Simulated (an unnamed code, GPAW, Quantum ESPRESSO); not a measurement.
# Bilayer H-WS2: surface electronic structure, part 7 of 9

How far below the vacuum do the levels of bilayer H-WS2 lie, and where along the normal do they sit?

From the literature, measured:
- Band energy, interlayer splitting of the top valence bands at Gamma in bilayer WS2: 0.66 eV (nanoARPES, EDC fit; CVD bilayer WS2 on bilayer graphene/SiC; 300 K; Spectrum from mixed area containing both bilayer and single-layer WS2). “Nanoscale mapping of quasiparticle band alignment”, 2019, pmc:6650412.
- Band energy, bright A exciton (X0) minus spin-forbidden dark exciton (D1) energy splitting; dark state lies lower: 37 meV (photoluminescence with high and low numerical aperture objectives; exfoliated bilayer encapsulated in hBN; 4 K; Bright-dark exciton splitting from PL lines, includes exciton binding and exchange differences, not a bare band splitting; hBN-encapsulated bilayer). “Quantum interference between dark-excitons and zone-edged acoustic phonons in few-layer WS2”, 2023, pmc:9816112.
- Band energy, direct minus indirect gap in bilayer: 300 meV (photoluminescence; exfoliated bilayer from CVT-grown crystal; Difference of direct and indirect PL emission peaks; exciton binding and phonon energies not removed). “Evolution of Electronic Structure in Atomically Thin Sheets of WS2 and WSe2”, 2012, arxiv:1212.5415.

unnamed code, Quantum ESPRESSO 7.5 and GPAW 26.7.0; DFT, PBEsol, plane-wave PAW, default files, scalar-relativistic (the session's first sound run).

So far, gap on the k-mesh (eV): step 2 (relaxing the atoms, PBEsol) 1.19; step 3 (bands by layer, PBEsol) 1.19; step 4 (with spin–orbit coupling, PBEsol spin-orbit) 1.06; step 6 (Quantum ESPRESSO: self-consistent run) 1.19.

## 10. The same cell in GPAW

This step: DFT, PBEsol, PAW datasets of GPAW, plane waves, scalar-relativistic (GPAW 26.7.0).

GPAW, with its own PAW datasets and plane waves, is a further check on the main run's cell.

run.py reads:

```python
import json
import numpy as np
from ase import Atoms
from ase.parallel import paropen
from gpaw import GPAW, PW, FermiDirac, Mixer, MixerDif, setup_paths

setup_paths.insert(0, '.')
atoms = Atoms(['S', 'W', 'S', 'S', 'W', 'S'],
              cell=[[3.12186, 0.0, -0.0], [-1.56093, 2.70361, 0.0], [-0.0, 0.0, 24.29369]],
              scaled_positions=[[0.666667, 0.333333, 0.685085], [0.333333, 0.666667, 0.62035], [0.666667, 0.333333, 0.555795], [-0.0, 0.0, 0.443728], [0.666667, 0.333333, 0.379095], [-0.0, 0.0, 0.314399]],
              pbc=(True, True, True))
params = dict(mode=PW(420),
              xc='PBEsol',
              kpts={'size': (12, 12, 1), 'gamma': True},
              occupations=FermiDirac(0.02),
              nbands=-8,
              maxiter=200,
              txt='gs.txt',
              mixer=Mixer(0.05, 8, 80))
atoms.calc = calc = GPAW(**params)
atoms.get_potential_energy()
ef = calc.get_fermi_level()
nk, ns = len(calc.get_ibz_k_points()), calc.get_number_of_spins()
out = dict(free=atoms.get_potential_energy(force_consistent=True), ef=ef, nel=calc.get_number_of_electrons(), cell=atoms.cell[:], frac=atoms.get_scaled_positions(wrap=False),
           eig=[[calc.get_eigenvalues(k, s) for k in range(nk)] for s in range(ns)], forces=atoms.get_forces(apply_constraint=False))
out['v'] = calc.get_electrostatic_potential().mean(axis=(0, 1))
out['site_potential'] = calc.get_atomic_electrostatic_potentials()
dos = calc.dos(shift_fermi_level=False)
e = ef + np.arange(-30, 12, 0.05)
out['e'], out['dos'] = e - ef, dos.raw_dos(e, width=0.12)
kpts = [[0.333333, 0.333333, 0.0], [0.316667, 0.316667, 0.0], [0.3, 0.3, 0.0], [0.283333, 0.283333, 0.0], ..., [0.35, 0.3, 0.0]]  # list cut here
bands = calc.fixed_density(kpts=kpts, symmetry='off', txt='bands.txt', convergence={'bands': -2})
out['band_e'] = [[bands.get_eigenvalues(k, s) for k in range(len(kpts))] for s in range(ns)]
bands.write('bands.gpw', mode='all')
with paropen('out.json', 'w') as f:
    json.dump(out, f, default=lambda a: a.tolist())
```

Started as:

```console
$ gpaw-setup -f PBEsol S > setup.log
$ gpaw-setup -f PBEsol W > setup.log
$ OMP_NUM_THREADS=1 mpirun -n 8 gpaw python run.py > run.log
```

Numbers of over 12 decimals in the logs are rounded to 6 here.

The program printed:

```text
__  _  _
 | _ |_)|_||  |
 |__||  | ||/\| - 26.7.0

units:  Angstrom and eV
cores:  8
OpenMP: True

Versions:

Paths:

Git-hashes:

OMP_NUM_THREADS: 1

Environment variables:
  GPAW_CPUPY:          False
  GPAW_DEBUG:          False
  GPAW_MPI_BACKEND:    cgpaw
  GPAW_MPI_OPTIONS:    None
  GPAW_NO_C_EXTENSION: False
  GPAW_NO_GPU_MPI:     False
  GPAW_TRACE:          False
  GPAW_USE_GPUS:       False

Input parameters:
  mode=PW(ecut=420.0),
  kpts=MonkhorstPack(size=(12, 12, 1), gamma=True),
  maxiter=200,
  mixer=Pulay(name='pulay', nmaxold=8, beta=0.05, weight=80, sigma=0.015, g_ss=None),
  nbands=-8,
  occupations=Occupations(name='fermi-dirac', width=0.02, fixmagmom=False),
  xc=XC(name='PBEsol')

Diagonalizing LCAO Hamiltonian
Converting LCAO to pw mode

            S

         W

            S

       S

            W

       S

Atoms  # Å, Bohr magnetons
|   | symbol |         x |        y |         z |    initial magnetic moments |
|---|--------|-----------|----------|-----------|-----------------------------|
| 0 |      S |  1.560932 | 0.901202 | 16.643243 | ( 0.0000,  0.0000,  0.0000) |
| 1 |      W | -0.000002 | 1.802408 | 15.070591 | ( 0.0000,  0.0000,  0.0000) |
| 2 |      S |  1.560932 | 0.901202 | 13.502311 | ( 0.0000,  0.0000,  0.0000) |
| 3 |      S |  0.000000 | 0.000000 | 10.779790 | ( 0.0000,  0.0000,  0.0000) |
| 4 |      W |  1.560932 | 0.901202 |  9.209616 | ( 0.0000,  0.0000,  0.0000) |
| 5 |      S |  0.000000 | 0.000000 |  7.637912 | ( 0.0000,  0.0000,  0.0000) |

Unit cell  # Å
| periodic |         x |        y |         z |   lengths |     angles |
|----------|-----------|----------|-----------|-----------|------------|
|      yes |  3.121860 | 0.000000 | -0.000000 |  3.121860 |  90.000000 |
|      yes | -1.560930 | 2.703610 |  0.000000 |  3.121860 |  90.000000 |
|      yes | -0.000000 | 0.000000 | 24.293690 | 24.293690 | 120.000001 |

Number of symmetries: 1
Symmetry operations  # r_c * U_cc + t_c -> r_c
|   | kind |            matrix            |
|---|------|------------------------------|
| 0 |  E   |  1, 0, 0,  0, 1, 0,  0, 0, 1 |

BZ-sampling:
  Number of BZ points: 144
  Number of IBZ points: 74

  Monkhorst-Pack size: [12, 12, 1]
  Monkhorst-Pack shift: [0.041667, 0.041667, 0.0]

K-points  # in reciprocal-cell coordinates
|     |                                coordinates |     weight |
|-----|--------------------------------------------|------------|
|   0 | ( -0.00000000,  -0.00000000,   0.00000000) | 0.00694444 |
|   1 | ( -0.00000000,   0.08333333,   0.00000000) | 0.01388889 |
|   2 | ( -0.00000000,   0.16666667,   0.00000000) | 0.01388889 |
|   3 | ( -0.00000000,   0.25000000,   0.00000000) | 0.01388889 |
|   4 | ( -0.00000000,   0.33333333,   0.00000000) | 0.01388889 |
|   5 | ( -0.00000000,   0.41666667,   0.00000000) | 0.01388889 |
|   6 | ( -0.00000000,   0.50000000,   0.00000000) | 0.00694444 |
|   7 | (  0.08333333,  -0.41666667,   0.00000000) | 0.01388889 |
|   8 | (  0.08333333,  -0.33333333,   0.00000000) | 0.01388889 |
|   9 | (  0.08333333,  -0.25000000,   0.00000000) | 0.01388889 |
| ... |                                            |            |
|  73 | (  0.50000000,   0.50000000,   0.00000000) | 0.00694444 |

Plane wave coefficients: 4037
Cutoff: 420.0 eV

Spin-components: 1 (collinear spins)
Bands:           34
Projectors:      32
Spin-degeneracy: 2
Datatype:        complex128

  Storage: CPU
  Wave functions: 159_776_064 bytes (19_972_008 per core)
  Projectors: 122_181_696 bytes (15_272_712 per core)

Parallelization:
  kpt:    8
  domain: 1
  band:   1

Density:
  Valence electrons: 52.0
  Components: 1
  Grid points: [ 15  15 120]
  Charge: 0.0  # |e|

Potential:
  Grid points: [ 15  15 120]

species:
  S:
    name:    Sulfur
    Z:       16.0
    valence: 6
    core:    10
    charge:  0.0  # [|e|]
    compensation charges:
      type: gauss
      rc: 0.24  # [Å]
      lmax: 2
    cutoffs:
      filter: 1.77  # [Å]
      core: 1.66  # [Å]
    projectors
    | kind |    occ | energy [eV] | rcut [Å] |
    |------|--------|-------------|----------|
    |   3s |  2.000 |     -17.192 |    0.974 |
    |   3p |  4.000 |      -6.978 |    0.979 |
    |    s |        |      10.020 |    0.974 |
    |    p |        |      20.234 |    0.979 |
    |    d |        |       0.000 |    0.900 |

    Using partial waves for S as LCAO basis

  W:
    name:    Tungsten
    Z:       74.0
    valence: 14
    core:    60
    charge:  0.0  # [|e|]
    compensation charges:
      type: gauss
      rc: 0.40  # [Å]
      lmax: 2
    cutoffs:
      filter: 2.36  # [Å]
      core: 3.02  # [Å]
    projectors
    | kind |    occ | energy [eV] | rcut [Å] |
    |------|--------|-------------|----------|
    |   5s |  2.000 |     -78.864 |    1.344 |
    |   6s |  2.000 |      -5.730 |    1.344 |
    |   5p |  6.000 |     -43.252 |    1.355 |
    |   6p |  0.000 |      -1.338 |    1.355 |
    |   5d |  4.000 |      -4.526 |    1.228 |
    |    d |        |      22.686 |    1.228 |

    Using partial waves for W as LCAO basis

Reference energy: -920646.339667  # eV

eigensolver:
  PPCG
  Converge bands: occupied
  niter=2

density mixing:
  Pulay-Mixer
  Linear mixing parameters: 0.05
  Old densities: 8
  Fourier metric: weight=80, sigma=0.015

occupation numbers:
  Fermi-Dirac:
    width: 0.0200  # eV

poisson solver:
  ecut: 3360.0  # eV

xc functional:
  name: PBEsol with 2 nearest neighbor stencil

convergence criteria:
- Maximum [total energy] change in last 3 cyles: 0.0005 eV / valence electron
- Maximum integral of absolute [dens]ity change: 0.0001 electrons / valence electron
- Maximum integral of absolute [eigenst]ate change: 4e-08 eV^2 / valence electron
maximum number of iterations: 200

SCF iterations
|iter     |      energy | eigst |  dens |
|---------|-------------|-------|-------|
|iter:   1|  -48.209044 | +0.24 |       |
|iter:   2|  -48.188661 | -1.37 | -1.19 |
|iter:   3|  -47.749101 | -1.84 | -1.23 |
|iter:   4|  -47.599024 | -1.73 | -1.41 |
|iter:   5|  -47.607571 | -2.47 | -1.67 |
|iter:   6|  -47.624306c| -2.15 | -1.75 |
|iter:   7|  -47.592579 | -2.51 | -2.03 |
|iter:   8|  -47.592285 | -3.83 | -2.44 |
|iter:   9|  -47.592306c| -4.81 | -2.73 |
|iter:  10|  -47.592395c| -4.38 | -2.73 |
|iter:  11|  -47.592049c| -4.18 | -2.81 |
|iter:  12|  -47.591988c| -5.33 | -3.07 |
|iter:  13|  -47.592012c| -5.73 | -3.18 |
|iter:  14|  -47.591984c| -6.17 | -3.24 |
|iter:  15|  -47.591959c| -6.16 | -3.28 |
|iter:  16|  -47.591956c| -6.75 | -3.38 |
|iter:  17|  -47.591932c| -5.67 | -3.45 |
|iter:  18|  -47.591931c| -7.36 | -3.78 |
|iter:  19|  -47.591932c| -7.16 | -3.80 |
|iter:  20|  -47.591932c| -7.53c| -3.95 |
|iter:  21|  -47.591932c| -7.82c| -3.98 |
|iter:  22|  -47.591932c| -8.21c| -4.08c|

Converged in 22 steps
Energy contributions relative to reference atoms: (reference = -920646.339667)

Energy contributions:
  Kinetic:          40.187959
  Coulomb:         -41.969606
  Zero:              0.066807
  External:          0.000000
  Xc:              -45.877091
  Entropy:          -0.000000
  Spinorbit:         0.000000
  ----------------------------
  Free energy:     -47.591932
  Extrapolated:    -47.591932

dipole moment: (-6.383081, -19.436345, -0.009259)  # |e|*Ang

Fermi level: 2.511
Eigenvalues  # (at kpt = [-0.000, -0.000, 0.000])
| band index |      eig [eV] | occ [0-2] |
|------------|---------------|-----------|
|          0 |       -72.282 |     2.000 |
|        ... |               |           |
|         18 |        -1.345 |     2.000 |
|         19 |        -0.140 |     2.000 |
|         20 |        -0.140 |     2.000 |
|         21 |        -0.125 |     2.000 |
|         22 |        -0.032 |     2.000 |
|         23 |        -0.032 |     2.000 |
|         24 |         1.004 |     2.000 |
|         25 |         2.038 |     2.000 |
|         26 |         4.376 |     0.000 |
|         27 |         4.376 |     0.000 |
|         28 |         4.484 |     0.000 |
|         29 |         4.484 |     0.000 |
|         30 |         4.616 |     0.000 |
|         31 |         4.616 |     0.000 |
|         32 |         4.724 |     0.000 |
|         33 |         4.724 |     0.000 |

Gap: 1.186 eV
Transition (v -> c):
  (s=0, k=0, n=25, [-0.00, -0.00, 0.00]) -> (s=0, k=46, n=26, [0.33, -0.17, 0.00])
Direct/indirect transitions are different
Direct gap: 1.915 eV
Transition at: (s=0, k=52, n=25, [0.33, 0.33, 0.00])

Forces  # eV/Ang
|        x |        y |        z |
|----------|----------|----------|
| -0.00003 |  0.00002 |  0.08345 |  # S    0
|  0.00007 | -0.00004 |  0.10350 |  # W    1
| -0.00003 |  0.00002 |  0.02832 |  # S    2
|  0.00002 | -0.00001 | -0.02601 |  # S    3
| -0.00004 |  0.00002 | -0.10256 |  # W    4
|  0.00002 | -0.00001 | -0.08538 |  # S    5

```

This step gave:

* free energy: -47.59 eV
* Fermi energy: 2.511 eV
* gap on the k-mesh: 1.186 eV

A(k,E), total over k along the path and E. Zero: valence-band maximum.

Values in eV⁻¹, 12 rows by 16 columns, each cell a mean:
```
1.76 2.02 2.36 3.07 3.95 4.88 4.75 4.88 4.47 3.34 3.10 3.15 2.28 2.11 2.00 1.73
1.84 1.21 1.40 1.90 1.79 0.81 0.51 0.58 1.23 1.65 1.21 0.44 0.28 0.30 0.82 1.84
0.35 0.23 0.32 0.45 0.34 0.32 0.43 0.37 0.30 0.29 0.23 0.17 0.16 0.16 0.21 0.35
1.08 0.35 0.24 0.27 0.45 1.08 1.09 1.13 0.73 0.27 0.20 0.20 0.21 0.26 0.45 1.11
1.19 1.78 1.41 1.37 2.04 1.54 1.34 1.39 1.78 1.31 0.55 0.74 1.20 1.74 1.75 1.15
0.31 0.66 2.04 2.89 2.25 2.59 3.80 3.20 2.21 2.67 3.76 3.64 3.18 1.34 0.46 0.31
1.57 1.87 1.56 2.15 2.80 3.27 2.34 2.81 3.71 3.50 2.44 2.03 1.88 2.91 2.00 1.56
1.89 1.48 2.18 1.68 2.76 3.58 4.40 4.19 2.48 1.87 2.10 1.75 1.47 1.42 2.21 1.93
3.02 3.64 2.49 2.67 2.50 1.57 0.56 0.87 2.50 2.02 1.18 1.45 1.73 2.00 2.78 3.01
2.48 2.00 2.91 2.80 1.21 0.28 0.19 0.22 0.56 2.26 2.98 2.33 2.06 2.00 1.97 2.44
2.44 2.49 2.27 1.66 1.07 0.45 0.21 0.29 0.78 1.32 1.55 1.85 2.05 2.03 1.84 2.38
2.09 1.87 1.14 0.82 1.08 1.07 0.90 0.99 1.11 1.05 1.45 1.68 1.17 1.64 2.49 2.15
```
Columns: k along the path (Å⁻¹) from 0 to 3.17; rows upwards: E (eV) from -7.23 to 2.61.

Peaks of A(k,E) at the labelled points: for each region the eleven nearest the zero at most, each over 6 % of that point's highest, and the highest may be left out; weight and spread sum the levels within three half widths or 0.3 eV, so near peaks share levels. Peaks of the spectral function, the first 40 of 67 rows:

| point | weight on | E (eV) | A (1/eV) | weight near the peak | rms spread of levels (eV) |
| --- | --- | --- | --- | --- | --- |
| K | total | -6.63 | 3.694 | 4 | 0.244 |
| K | total | -6.21 | 3.573 | 4 | 0.244 |
| K | total | -5.33 | 3.75 | 2 | 0.001 |
| K | total | -4.61 | 3.546 | 2 | 0.063 |
| K | total | -3.97 | 3.728 | 3 | 0.276 |
| K | total | -3.09 | 2.695 | 2 | 0.114 |
| K | total | -0.61 | 2.978 | 2 | 0.065 |
| K | total | 1.43 | 3.164 | 2 | 0.051 |
| K | total | 2.55 | 3.191 | 2 | 0.055 |
| K | top | -6.61 | 1.054 | 1.082 | 0.251 |
| K | top | -6.11 | 1.038 | 1.082 | 0.251 |
| K | top | -5.35 | 1.165 | 0.625 | 0.001 |
| K | top | -4.67 | 0.957 | 0.478 | 0.041 |
| K | top | -3.95 | 1.464 | 0.901 | 0.143 |
| K | top | -2.93 | 0.925 | 0.539 | 0.042 |
| K | top | -0.53 | 1.34 | 0.821 | 0.005 |
| K | top | 1.49 | 1.41 | 0.851 | 0.001 |
| K | top | 2.61 | 0.968 | 0.547 | 0.016 |
| K | middle | -6.63 | 1.617 | 1.806 | 0.242 |
| K | middle | -6.21 | 1.635 | 1.806 | 0.242 |
| K | middle | -5.33 | 1.386 | 0.727 | 0.001 |
| K | middle | -4.61 | 1.273 | 0.703 | 0.063 |
| K | middle | -3.97 | 1.489 | 1.139 | 0.266 |
| K | middle | -3.01 | 1.084 | 0.81 | 0.114 |
| K | middle | -0.61 | 0.534 | 0.349 | 0.065 |
| K | middle | 1.43 | 0.496 | 0.294 | 0.051 |
| K | middle | 2.55 | 1.124 | 0.727 | 0.055 |
| Γ | total | -6.85 | 1.639 | 1 | 0 |
| Γ | total | -3.47 | 7.391 | 5 | 0.067 |
| Γ | total | -2.13 | 7.735 | 5 | 0.051 |
| Γ | total | -1.05 | 1.991 | 1 | 0 |
| Γ | total | -0.01 | 1.809 | 1 | 0 |
| Γ | total | 2.45 | 7.896 | 6 | 0.098 |
| Γ | top | -6.85 | 0.701 | 0.43 | 0 |
| Γ | top | -3.39 | 2.753 | 1.796 | 0.062 |
| Γ | top | -2.09 | 2.655 | 1.672 | 0.041 |
| Γ | top | -1.05 | 0.707 | 0.36 | 0 |
| Γ | top | -0.01 | 0.429 | 0.224 | 0 |
| Γ | top | 2.55 | 2.375 | 1.705 | 0.089 |
| Γ | middle | -6.85 | 0.36 | 0.217 | 0 |

The planar mean, electrostatic potential oscillates, so the rows of the table below give means over windows of 1.92 Å about each position, cut where the curve ends. Its maxima inside the range that stand out by 2 % of the span (Å: eV): 8.3: -7.09, 10.1: -7.15, 12.1: 3.75, 14.2: -7.06, 16.0: -6.99. Its minima: 7.7: -20.0, 9.2: -25.0, 10.7: -20.1, 13.5: -20.0, 15.1: -24.9, 16.6: -20.0.

From the valence-band maximum. The planar mean, electrostatic potential by z; means over each step:

| z (Å) | planar mean, electrostatic potential (eV) |
| --- | --- |
| 0.96 | 5.12 |
| 2.88 | 5.10 |
| 4.80 | 5.06 |
| 6.72 | -2.10 |
| 8.64 | -15.9 |
| 10.56 | -11.3 |
| 12.48 | -1.52 |
| 14.40 | -15.9 |
| 16.32 | -12.1 |
| 18.24 | 4.00 |
| 20.16 | 5.16 |
| 22.08 | 5.14 |
| 24.00 | 5.13 |

The DOS has structure finer than the step of the table below, so its rows give means over 0.5 eV, whole bins alone (the curve runs from -17.0 to 2.22 eV). Peaks (eV: height): -13.08: 8.35, -6.58: 5.07, -4.88: 6.87, -4.08: 7.97, -2.68: 7.58, -1.58: 5.38, 1.82: 5.45.

The DOS by E, zero at the valence-band maximum; means over each step:

| E (eV) | DOS (states/eV/cell) |
| --- | --- |
| -16.5 | 0 |
| -16.0 | 0.0320 |
| -15.5 | 0.603 |
| -15.0 | 0.915 |
| -14.5 | 1.08 |
| -14.0 | 2.15 |
| -13.5 | 5.13 |
| -13.0 | 5.97 |
| -12.5 | 0.126 |
| -12.0 | 0 |
| -11.5 | 0 |
| -11.0 | 0 |
| -10.5 | 0 |
| -10.0 | 0 |
| -9.5 | 0 |
| -9.0 | 0 |
| -8.5 | 0 |
| -8.0 | 0.00731 |
| -7.5 | 0.753 |
| -7.0 | 2.76 |
| -6.5 | 4.53 |
| -6.0 | 3.48 |
| -5.5 | 3.10 |
| -5.0 | 5.83 |
| -4.5 | 3.55 |
| -4.0 | 5.78 |
| -3.5 | 3.46 |
| -3.0 | 4.81 |
| -2.5 | 6.13 |
| -2.0 | 3.70 |
| -1.5 | 4.90 |
| -1.0 | 2.57 |
| -0.5 | 0.501 |
| 0.0 | 0.138 |
| 0.5 | 1.4e-4 |
| 1.0 | 0.246 |
| 1.5 | 2.46 |

Levels are drawn here with a half width of 0.2 eV, so heights of A(k,E) don't compare between steps with other widths.

(Part 7 of 9 ends here.)

[Logs are printed without paths, hosts, clocks, repeated set-up lines and the standing remarks that a program may print on its own settings, such as how far it seeks lower states.]

[Hosts, paths, dates, database ids (printed as entryN), source tags and the programs' standing remarks are cut or masked in the printed files.]

[Maps of the electrostatic potential energy from the unnamed code leave out the sawtooth potential of an applied field or a dipole correction, so their vacuum need not be flat; work functions include it.]
